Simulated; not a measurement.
# The valence band of GaSb as photoemission sees it, part 3 of 3

What would valence photoemission of GaSb look like, and what sets its shape?

DFT, PBEsol, plane-wave PAW, default files, scalar-relativistic (the session's first sound run).

So far. Step 4 (With r²SCAN): At this level the gap is 0.47 eV on the path. Step 5 (With RPBE): On this path the gap is direct, 0.13 eV, with the valence top at Γ and the conduction bottom at Γ.

The database entry behind the starting cell differs from later determinations by our own check (about 0.4 % long), so it need not match the best structure at ambient conditions.

## Step 6: A coarser DOS mesh

This step: DFT, PBEsol, plane-wave PAW, default files, scalar-relativistic.

A coarser mesh is cheaper; this run shows what it does to the DOS. The DOS is also smeared by Gaussians here, in place of tetrahedra.

File input.yaml:

```yaml
crystal:
  lattice:
    - [0.0, 3.059, 3.059]
    - [3.059, 0.0, 3.059]
    - [3.059, 3.059, 0.0]
  atoms:
    - { symbol: Sb, position: [0.75, 0.75, 0.75] }
    - { symbol: Ga, position: [0.0, 0.0, 0.0] }
kpoints:
  mp_grid: { grid: [12, 12, 12] }
scf:
  occupations: { method: fermi_dirac, width: 0.05 }
  n_extra_bands: 8
hamiltonian:
  xc: pbesol
  pseudopotentials: { kind: paw }
output:
  forces: true
  stress: true
  dos:
    projected: true
    de: 0.05
    e_range: [-36, 12]
    nscf_kmesh: { grid: [6, 6, 6] }
    method: { smearing: { sigma: 0.3, scheme: gaussian } }
```

On the command line:

```console
$ dft run input.yaml --threads 2 --pin off --max-ram 4096MiB --backend cpu --events-out ev --progress --plain --runs-dir out
```

The job ended after 1.6 s (2 threads of AMD EPYC 9R45, shared host; peak memory 0.48 GiB; 3.1 s of CPU time).

This step gave:

| Property | Result |
| --- | --- |
| free energy | -10151.5345 eV |
| energy at zero smearing | -10151.5344 eV |
| Fermi energy | 7.646 eV |
| pressure | -0.1680 GPa |
| share of occupied states in no projected shell | 0.0013 of the occupied states in the window |
| DOS at the Fermi level | 0.1381 states/eV/cell |

The DOS has structure finer than the step of the table below, so its rows give means over 2 eV, whole bins alone (the curve runs from -31.2 to 8.38 eV). Peaks (eV: height): total -28.7: 18.5, -15.0: 18.5; Sb 5p -6.4: 0.550, -2.1: 1.01, 1.7: 0.589, 2.6: 0.584; Ga 4p -2.2: 0.627, 1.7: 0.458, 3.6: 1.08, 6.0: 0.659; Sb 5s -9.4: 0.759, 1.7: 0.181, 2.9: 0.193, 6.0: 0.125; Ga 4s -9.9: 0.226, -6.4: 0.697, 1.7: 0.380, 2.6: 0.293.

Table of DOS by E, zero at the Fermi level; means over each step; values in states/eV/cell:

```
E (eV)   total    Sb 5p    Ga 4p    Sb 5s    Ga 4s    Ga 3d    Sb 4d
   -30   0.628   1.3e-5   6.0e-4   1.5e-6   2.5e-4   9.9e-5    0.627
   -28    4.37   8.5e-5  0.00405   1.1e-5  0.00159   6.7e-4     4.37
   -26       0        0        0        0        0        0        0
   -24       0        0        0        0        0        0        0
   -22       0        0        0        0        0        0        0
   -20       0        0        0        0        0        0        0
   -18       0        0        0        0        0        0        0
   -16    2.73  0.00583  0.00114  0.00711   2.1e-4     2.71   4.1e-4
   -14    2.27  0.00468   6.8e-4  0.00406   1.3e-4     2.26   3.5e-4
   -12  0.0743  0.00253  0.00802   0.0390   0.0242   2.4e-4        0
   -10   0.888   0.0337    0.192    0.509    0.139  0.00993   2.4e-4
    -8  0.0519  0.00570   0.0107   0.0257  0.00907   5.8e-4   2.8e-5
    -6   0.753    0.281   0.0696   0.0642    0.332  0.00158   8.5e-4
    -4   0.620    0.313    0.201   0.0357   0.0644  0.00171   3.7e-4
    -2    1.39    0.825    0.492   0.0243   0.0407  0.00432  0.00101
     0   0.362    0.189   0.0957   0.0236   0.0426  0.00132   3.4e-4
     2    1.19    0.382    0.353    0.121    0.220  0.00161  0.00109
     4    1.43    0.358    0.722   0.0568   0.0324  0.00161  0.00175
     6    1.35    0.293    0.434   0.0531   0.0460   7.0e-4   5.2e-4
```

Simulated valence spectra by photon energy, shown to 13 eV, since a deeper line would dwarf them at some energies; the 100 % can be that line's tail at the edge; this run's widths, added to any smearing of the DOS itself: Gaussian 0.35 eV, Lorentzian 0.05 eV. Table of intensity by binding energy, zero at the Fermi level; values in % of the maximum within 13 eV:

```
binding energy (eV)  21.2 eV  60 eV  600 eV  1486.7 eV  5950 eV
                 -1    0.297  0.640   0.494      0.363    0.195
                  0     6.87   4.58    6.44       6.68     4.57
                  1     52.4   21.6    40.0       42.0     26.0
                  2     97.8   43.4    78.9       82.4     51.5
                  3     83.9   45.7    75.6       78.8     51.9
                  4     18.6   17.1    22.0       22.9     16.9
                  5     11.0   21.4    21.4       22.4     18.7
                  6     32.9   66.0    63.6       67.7     55.8
                  7     9.67   23.5    20.7       21.7     17.7
                  8    0.293   2.31    1.93       1.26    0.891
                  9     5.10   42.6    44.2       43.2     43.7
                 10     11.3   91.3    90.5       90.6     90.3
                 11     3.06   35.7    33.6       33.1     32.5
                 12        -   6.32    6.33       2.68     1.39
```

Maxima picked by a test of local sharpness, so broad peaks and shoulders can be missing; peaks within 0.45 eV of a curve's cut are left out. Valence peaks, by row:

```
photon energy (eV)  binding energy (eV)  height (% of the maximum within 13 eV)  main shell  its share (%)
              21.2                  9.8                                    12.4       Ga 4p          63.81
              21.2                  6.4                                   43.19       Sb 5p          91.59
              21.2                  4.7                                   13.25       Sb 5p          88.48
              21.2                 2.15                                     100       Sb 5p          81.73
                60                28.75                                   53754       Sb 4d            100
                60                15.05                                    6276       Ga 3d          99.78
                60                  9.8                                     100       Sb 5s          66.99
                60                  6.4                                   92.07       Ga 4s          67.86
                60                  4.7                                   25.94       Ga 4s          49.12
                60                 2.75                                   50.75       Sb 5p          46.25
               600                28.75                                    9523       Sb 4d          99.98
               600                15.05                                    7842       Ga 3d          99.92
               600                  9.8                                     100       Sb 5s          63.83
               600                  6.4                                   85.44       Ga 4s           54.1
               600                  4.7                                   25.94       Ga 4s          36.33
               600                  2.2                                   80.96       Sb 5p           64.5
              1487                28.75                                    6790       Sb 4d          99.98
              1487                15.05                                    2027       Ga 3d          99.67
              1487                  9.8                                     100       Sb 5s          71.72
              1487                  6.4                                   91.49       Ga 4s          53.28
              1487                  4.7                                   27.26       Ga 4s          36.46
              1487                  2.2                                   84.58       Sb 5p          73.92
              5950                28.75                                    1250       Sb 4d          99.96
              5950                15.05                                   128.8       Ga 3d          95.72
              5950                  9.8                                     100       Sb 5s          81.72
              5950                  6.4                                   75.03       Ga 4s          57.91
              5950                  4.7                                   22.97       Ga 4s          38.58
              5950                  2.7                                   56.22       Sb 5p          66.06
```

Spectra as before, but with a recipe of its own (widths, and in some runs the light), which changes peak heights and what is resolved: Gaussian 0.35 eV, Lorentzian 0.05 eV plus 0 times the binding energy, linear light, analyser at 0°, Fermi edge at 77 K; some photon energies differ too.

The two runs compared:

```
                               quantity  this run  base run  difference
DOS at the Fermi level (states/eV/cell)    0.1381  2.000e-4       0.138
```

## Step 7: Other settings: hamiltonian.pseudopotentials = {"kind": "nc"}

This step: DFT, PBEsol, plane-wave PAW, default files, scalar-relativistic; changed: hamiltonian.pseudopotentials = {"kind": "nc"}.

Some settings are changed to see whether the read-outs move.

input.yaml, the sections that differ from step 6:

```yaml
hamiltonian:
  xc: pbesol
  pseudopotentials: { kind: nc }
output:
  forces: true
  stress: true
  dos:
    projected: true
    de: 0.05
    e_range: [-36, 12]
    nscf_kmesh: { grid: [18, 18, 18] }
# crystal, kpoints, scf: as in step 6
```

Wall time 13 s (2 threads); peak memory 0.82 GiB; 25 s of CPU time.

This step gave:

```
free energy                                    : -4547.6369 eV
energy at zero smearing                        : -4547.6368 eV
Fermi energy                                   : 8.258 eV
pressure                                       : -0.1332 GPa
share of occupied states in no projected shell : 0.0012 of the occupied states in the window
DOS at the Fermi level                         : 2.00e-4 states/eV/cell
```

The DOS has structure finer than the step of the table below, so its rows give means over 2.5 eV, whole bins alone (the curve runs from -30.4 to 8.32 eV). Peaks (eV: height): total -28.88: 100, -15.07: 78.6; Sb 5p -6.47: 0.900, -3.58: 0.885, -2.58: 1.01, 1.62: 0.828; Ga 4p -3.58: 0.616, -2.67: 0.661, 3.42: 1.29, 4.53: 0.760; Sb 5s -15.18: 0.214, -9.28: 0.909, -6.47: 0.136, 1.62: 0.237; Ga 4s -9.97: 0.229, -6.47: 0.939, 1.62: 0.543.

DOS against E, zero at the Fermi level; means over each step; values in states/eV/cell:

```
E (eV)   total    Sb 5p    Ga 4p    Sb 5s   Ga 4s    Ga 3d    Sb 4d
 -17.5       0        0        0        0       0        0        0
 -15.0    4.00  0.00748  0.00144  0.00861  2.5e-4     3.98   5.4e-4
 -12.5  0.0306   8.6e-4  0.00256   0.0167  0.0104        0        0
 -10.0   0.769   0.0314    0.174    0.440   0.114  0.00829   1.8e-4
  -7.5   0.353    0.143   0.0255   0.0185   0.163   4.9e-4   3.8e-4
  -5.0   0.409    0.163   0.0540   0.0531   0.135  0.00129   3.4e-4
  -2.5    1.44    0.838    0.518   0.0261  0.0450  0.00371   8.8e-4
   0.0   0.366    0.187   0.0959   0.0234  0.0485  0.00110   3.0e-4
   2.5    1.37    0.384    0.534    0.122   0.187  0.00154  0.00132
   5.0    1.35    0.341    0.555   0.0516  0.0464  0.00101   8.8e-4
```

## Step 8: Other settings

This step: DFT, PBEsol, plane-wave PAW, default files, scalar-relativistic; changed: scf.occupations.method = "cold", scf.occupations.width = 0.025, scf.initial_density.chi_scale = 0.0.

input.yaml, the sections that differ from step 7:

```yaml
scf:
  occupations: { method: cold, width: 0.025 }
  n_extra_bands: 8
  initial_density: { chi_scale: 0.0 }
hamiltonian:
  xc: pbesol
  pseudopotentials: { kind: paw }
# crystal, kpoints, output: as in step 7
```

Run time: 4 s. Hardware: 2 threads; peak memory 0.46 GiB.

This step gave:

| Quantity | Value |
| --- | --- |
| free energy | -10151.5343 eV |
| Fermi energy | 7.571 eV |
| pressure | -0.1641 GPa |
| share of occupied states in no projected shell | 0.0014 of the occupied states in the window |
| DOS at the Fermi level | 0.0134 states/eV/cell |

Simulated valence spectra by photon energy, shown to 13 eV, since a deeper line would dwarf them at some energies; the 100 % can be that line's tail at the edge; this run's widths, added to any smearing of the DOS itself: Gaussian 0.2 eV, Lorentzian 0.2 eV plus 0.05 an eV of depth. Intensity against binding energy, zero at the Fermi level; values in % of the maximum within 13 eV:

```
binding energy (eV)  21.2 eV  150 eV  1486.7 eV  5950 eV  8047.8 eV
               -1.0     1.82    1.92       4.69     2.01       1.65
               -0.5     2.94    2.14       5.86     2.80       2.33
                0.0     8.59    2.74       11.0     6.49       5.46
                0.5     30.0    4.69       29.8     20.2       17.1
                1.0     61.9    7.54       58.2     40.7       34.4
                1.5     90.6    10.2       84.8     59.9       50.8
                2.0     98.1    11.3       93.6     66.5       56.6
                2.5     96.9    11.7       94.6     67.6       57.8
                3.0     75.3    10.5       77.9     56.2       48.5
                3.5     60.7    9.67       65.7     47.6       41.3
                4.0     19.5    6.98       32.0     24.5       22.2
                4.5     14.5    7.55       31.6     25.5       23.6
                5.0     16.4    9.00       38.8     32.5       30.2
                5.5     21.8    11.3       52.2     44.8       41.8
                6.0     33.0    15.2       77.4     67.9       63.2
                6.5     33.9    16.6       83.0     72.6       67.3
                7.0     10.8    10.4       33.0     25.4       23.5
                7.5     4.18    9.52       19.9     12.9       12.0
                8.0     2.86    10.7       20.2     13.1       12.4
                8.5     3.18    13.6       28.6     22.0       21.5
                9.0     6.76    21.5       63.2     60.6       60.6
                9.5     10.7    29.8       98.0     98.5       98.6
               10.0     9.61    31.0       91.8     88.8       88.4
               10.5     6.54    30.6       71.1     62.3       61.6
               11.0     3.70    32.7       55.7     41.1       40.2
               11.5        -    37.9       43.8     22.1       20.9
               12.0        -    48.8       42.4     12.0       10.5
               12.5        -    68.6       52.2     9.37       7.39
```

Maxima picked by a test of local sharpness, so broad peaks and shoulders can be missing; peaks within 0.45 eV of a curve's cut are left out. Valence peaks, by row:

```
photon energy (eV)  binding energy (eV)  height (% of the maximum within 13 eV)  main shell  its share (%)
              21.2                 9.65                                   10.82       Ga 4p          62.74
              21.2                  6.3                                   39.09       Sb 5p          90.44
              21.2                  2.3                                     100       Sb 5p          81.35
               150                 28.7                                   27.29       Sb 4d          90.76
               150                   15                                    1850       Ga 3d          99.97
               150                 9.85                                    31.2       Ga 3d          61.11
               150                 6.35                                    17.6       Ga 4s          43.78
               150                  2.4                                   11.75       Sb 5p           33.9
              1487                 28.7                                    2208       Sb 4d          99.91
              1487                   15                                    1159       Ga 3d          98.93
              1487                 9.65                                     100       Sb 5s          62.73
              1487                  6.3                                   92.28       Ga 4s          46.94
              1487                 2.35                                   96.49       Sb 5p           68.1
              5950                 28.7                                   480.7       Sb 4d          99.92
              5950                   15                                   91.36       Ga 3d          93.28
              5950                  9.6                                     100       Sb 5s          81.49
              5950                  6.3                                   81.32       Ga 4s          53.81
              5950                 2.35                                   68.76       Sb 5p          76.13
              8048                 28.7                                   299.1       Sb 4d          99.89
              8048                   15                                   49.73       Ga 3d          89.21
              8048                  9.6                                     100       Sb 5s          83.78
              8048                  6.3                                    75.5       Ga 4s          55.31
              8048                 2.35                                   58.77       Sb 5p           75.7
```

Spectra as before, but with a recipe of its own (widths, and in some runs the light), which changes peak heights and what is resolved: Gaussian 0.2 eV, Lorentzian 0.2 eV plus 0.05 times the binding energy, linear light, analyser at 30°, Fermi edge at 77 K; some photon energies differ too.

Side by side:

```
                               quantity  this run  base run  difference
DOS at the Fermi level (states/eV/cell)    0.0134  2.000e-4      0.0132
```

The free energy moves by 0.1 meV an atom against the base run, the DOS at the Fermi level from 0.00 to 0.01 states/eV.

## Step 9: Outcome

```yaml
least_gap_on_the_mesh_and_the_path: under 0.05 eV or none
strongest_listed_peak_within_13_ev_of_the_zero_at_1486p7_ev: 6.5 eV binding, mostly Ga 4s
strongest_listed_peak_within_13_ev_of_the_zero_at_21p2_ev: 2.5 eV binding, mostly Sb 5p
pbesol_6p3_s_on_2_threads: no clear gap, highest Al Kα peak within 13 eV at 6.5 eV (Ga 4s)
spin_orbit_29_s_on_2_threads: no clear gap, highest Al Kα peak within 13 eV at 2.5 eV (Sb 5p)
r2scan_11_s_on_2_threads: gap 0.47 eV, highest Al Kα peak within 13 eV at 2.6 eV (Sb 5p)
rpbe_5p9_s_on_2_threads: gap 0.13 eV, highest Al Kα peak within 13 eV at 2.4 eV (Sb 5p)
coarse_dos_1p6_s_on_2_threads: no clear gap, highest Al Kα peak within 13 eV at 9.8 eV (Sb 5s)
other_settings_13_s_on_2_threads: no clear gap, highest Al Kα peak within 13 eV at 6.5 eV (Ga 4s)
other_settings_2_4_s_on_2_threads: no clear gap, highest Al Kα peak within 13 eV at 9.7 eV (Sb 5s)
```

**Reading.** GaSb is without a gap at the base level, and its valence spectrum changes with photon energy as the shells' cross sections do. At 21.2 eV the valence spectrum has its highest listed peaks within 10.8 eV at 2.5 eV (Sb 5p), 3.5 eV (Sb 5p) and 6.5 eV (Sb 5p). At 1486.7 eV the valence spectrum has its highest listed peaks within 13 eV at 2.5 eV (Sb 5p), 3.5 eV (Sb 5p), 6.5 eV (Ga 4s) and 9.8 eV (Sb 5s), and the deeper Sb 4d line at 28.8 eV is higher still (without the spin–orbit splitting that a measurement shows). The shell named is the one with most of the intensity, cross sections included, not always the one with most states there. In the main run, from 1486.7 eV towards hard X-rays the Sb 5s share grows by 8 points, as its cross section falls more slowly with photon energy than those of the shells it gains on. With r²SCAN, the gap goes from 0.00 to 0.47 eV. At 21.2 eV the area is led by Sb 5p (81 %), at 5950 eV by Sb 4d (66 %), a shell that the model's window at 21.2 eV leaves out. These are Kohn–Sham levels; self-energy shifts and satellites are missing. Semilocal functionals underbind filled localised shells, so the Sb 4d and Ga 3d peak should lie deeper in a measurement, and spin–orbit coupling splits d and f lines of heavy atoms. Each run has its own recipe for the spectra (widths, photon energies, in some runs the light), so peak heights and places can differ between runs for that reason too.

[Logs are printed without paths, hosts, clocks, repeated set-up lines and the standing remarks that a program may print on its own settings, such as how far it seeks lower states.]

[Hosts, paths, dates, database ids (printed as entryN), source tags and the programs' standing remarks are cut or masked in the printed files.]

[Maps of the electrostatic potential energy from the program leave out the sawtooth potential of an applied field or a dipole correction, so their vacuum need not be flat; work functions include it.]

[Peak lists hold at most the 14 tallest peaks of each spectrum; further lines can be left out.]
